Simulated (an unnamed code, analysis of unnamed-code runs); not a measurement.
# Migration in SrAl2S4 (Cccm): V_S hop (3.4 Å), charge +2, part 2 of 5

Aim: the barrier of one jump in SrAl2S4 (Cccm) at charge +2: V_S hop (3.4 Å). The model is a cell of 56 host atoms with 1 S taken out; S is the atom that moves.

unnamed code; plane-wave PAW DFT, PBEsol; nudged elastic band between two relaxed defect structures at fixed charge in a uniform background.

So far: Set-up; Relaxation of the start point, charge +2.

## Step 3: Relaxation of the end point, charge +2

Level of this step: plane-wave PAW DFT, PBEsol; relaxation of all atoms of a defect supercell at fixed charge in a uniform background (unnamed code).

The end point is relaxed in the same cell and settings, so that the two energies compare. Atoms more than 3.2 Å from the middle of the hop start where the first relaxation left them, the nearer ones on or close to their ideal places, with small random displacements.

File qp2.end/input.yaml:

```yaml
crystal:
  lattice:
    - [0.0, 10.36681709, 10.41477452]
    - [5.91708563, 0.0, 10.41477452]
    - [5.91708563, 10.36681709, 0.0]
  atoms:
    - { symbol: Sr, position: [0.36912678, 0.87816111, 0.13892645] }
    - { symbol: Sr, position: [0.37356015, 0.88406346, 0.60838413] }
[... 1 atom line left out ...]
    - { symbol: Sr, position: [0.88387217, 0.37377671, 0.63393982] }
[... 1 atom line left out ...]
    - { symbol: Sr, position: [0.1105528, 0.63832503, 0.882286] }
[... 1 atom line left out ...]
    - { symbol: Sr, position: [0.63838831, 0.11040298, 0.86894123] }
[... 3 atom lines left out ...]
    - { symbol: Al, position: [0.61860939, 0.38139061, 0.61981368] }
[... 1 atom line left out ...]
    - { symbol: Al, position: [0.38139061, 0.61860939, 0.88018632] }
[... 10 atom lines left out ...]
    - { symbol: S, position: [0.32505614, 0.68224716, 0.09164277] }
    - { symbol: S, position: [0.32432407, 0.67400987, 0.59396734] }
[... 1 atom line left out ...]
    - { symbol: S, position: [0.8294937, 0.18296066, 0.5832605] }
[... 1 atom line left out ...]
    - { symbol: S, position: [0.1825791, 0.82974404, 0.90436834] }
    - { symbol: S, position: [0.68237988, 0.32527391, 0.4009036] }
    - { symbol: S, position: [0.67408602, 0.32434532, 0.90767328] }
[... 15 atom lines left out ...]
    - { symbol: S, position: [0.419435, 0.419435, 0.830565] }
[... 6 atom lines left out ...]
    - { symbol: S, position: [0.91722209, 0.91754271, 0.83312738] }
total_charge: 2
basis:
  ecutwfc: 420
  xc_grid: 2
hamiltonian:
  xc: pbesol
kpoints:
  mp_grid: { grid: [1, 1, 1], shift: [0.25, 0.25, 0.25] }
scf:
  occupations: { method: fixed }
  max_iter: 120
output:
  forces: true
relax:
  f_tol: 0.02
  max_steps: 70
  random_displacement: { amplitude: 0.01, seed: 7103 }
```

Launch:

```console
$ dft run input.yaml --threads 4 --pin off --max-ram 7536MiB --backend cpu --events-out ev --progress --plain --runs-dir out
```

Numbers of over 12 decimals in the logs are rounded to 6 here.

Output:

```text
[...]
Crystal: 55 atoms, lattice volume = 1277.713 Å³
Basis set: ecut = 420 eV, 24919 PW (Γ), exchange–correlation on 200×162×160 points (8 copies of the dense FFT grid, shifted against one another)
Bands: 211, of which v1, the nominal top of the filled ones, is band 156 counted from 1 (155 counted from 0)
Symmetry: 1 space group operations
k-points: 1
[...]
SCF iter   1: F=—  HF=-63852.501842 eV  |F-HF|=—  |Δ(HF+E_count)|=         —  Δρ=7.34e-3  dr2=4.22e0  ethr=1.77e-3  ⟨swp⟩=6.0  Hψ=751  notcnv=0  defer=53
[...]
SCF iter   8: F=-63851.148701 eV  HF=-63851.148700 eV  |F-HF|=1.26e-6  |Δ(HF+E_count)|=   1.44e-5  Δρ=7.81e-6  dr2=1.76e-6  ethr=3.21e-9  ⟨swp⟩=4.0  Hψ=664  notcnv=0
SCF 1 converged in 8 iterations: F = -63851.148701 eV  dr2 = 1.76e-6
[...]
max |Σ_I F_I| component: 9.42e-5 eV/Å
--- Relaxed structure (10 steps of the walk, 9 accepted, 0 SCFs on fresh bases) ---
  F+E_penalty+E_count = -63853.07951748 eV   max|allowed force component| = 1.633e-2 eV/Å
  atoms:
    - { symbol: Sr, position: [0.379447, 0.875103, 0.124919] }
    - { symbol: Sr, position: [0.363794, 0.891522, 0.628946] }
    [... 3 atoms left out ...]
    - { symbol: Sr, position: [0.118283, 0.628163, 0.863950] }
    [... 5 atoms left out ...]
    - { symbol: Al, position: [0.611922, 0.289305, 0.624892] }
    [... 1 atom left out ...]
    - { symbol: Al, position: [0.289678, 0.611306, 0.973773] }
    [... 10 atoms left out ...]
    - { symbol: S, position: [0.319784, 0.676579, 0.097031] }
    - { symbol: S, position: [0.327915, 0.677707, 0.590345] }
    [... 1 atom left out ...]
    - { symbol: S, position: [0.819607, 0.172179, 0.593654] }
    [... 1 atom left out ...]
    - { symbol: S, position: [0.172533, 0.819056, 0.914629] }
    - { symbol: S, position: [0.676997, 0.319809, 0.406369] }
    - { symbol: S, position: [0.677890, 0.327916, 0.903922] }
    [... 15 atoms left out ...]
    - { symbol: S, position: [0.405672, 0.405115, 0.844423] }
    [... 7 atoms left out ...]
[key lines of the parts left out:]
SCF converged after 6 iterations
Free energy (F): -63853.079517 eV
Fermi energy:    4.263075 eV
```

Wall time 92 s (4 threads of Arm Neoverse V1, shared host); peak memory 1.6 GiB; 5.9 min of CPU time.

Relaxation path:

| step | energy less that of the first step (eV) | largest force component (eV/Å) |
| --- | --- | --- |
| 1 | 0.0000 | 2.3132 |
| 2 | -0.9518 | 0.9246 |
| 3 | -1.3560 | 0.5683 |
| 4 | -1.5466 | 0.3648 |
| 5 | -1.6988 | 0.2039 |
| 6 | -1.8363 | 0.2364 |
| 7 | -1.9212 | 0.1585 |
| 8 | -1.9172 | 0.1600 |
| 9 | -1.9295 | 0.0555 |
| 10 | -1.9308 | 0.0163 |

Relaxation step 8 was tried and not accepted.

The atoms that moved most (Å, from the sites as typed, ahead of the random displacement):

| atom | dx | dy | dz | length |
| --- | --- | --- | --- | --- |
| Al14 | 0.511 | 0.019 | -1.033 | 1.152 |
| Al12 | -0.514 | -0.017 | -1.030 | 1.151 |
| S48 | -0.002 | 0.000 | -0.294 | 0.294 |
| S30 | -0.002 | 0.001 | -0.217 | 0.217 |
| S28 | -0.002 | 0.004 | -0.217 | 0.217 |
| S52 | 0.021 | -0.012 | 0.212 | 0.213 |
| S42 | 0.022 | -0.014 | 0.209 | 0.211 |
| S49 | -0.022 | 0.015 | 0.205 | 0.207 |

Neighbours of S48 at the end:

| atom | distance (Å) |
| --- | --- |
| Al12 | 2.201 |
| Al14 | 2.201 |
| Sr8 | 3.197 |
| Sr6 | 3.197 |
| S52 | 3.200 |
| S49 | 3.203 |
| Al18 | 3.510 |
| Al21 | 3.516 |

Numbers from this step:

```yaml
free_energy: -63853.0795 eV
r_m_s_move_of_the_farther_half_of_the_atoms: 0.05069 Å
largest_move_from_the_ideal_geometry_of_this_structure_a_common_shift_of_the_far_atoms_taken_out: 1.198 Å
```

The relaxation gained 1.931 eV and ended with a largest force component of 0.016 eV/Å. The end lies within 1 meV of the start.

[end of part 2 of 5]

[Logs are printed without paths, hosts, clocks, repeated set-up lines and the standing remarks that a program may print on its own settings, such as how far it seeks lower states.]

[Hosts, paths, dates, database ids (printed as entryN), source tags and the programs' standing remarks are cut or masked in the printed files.]
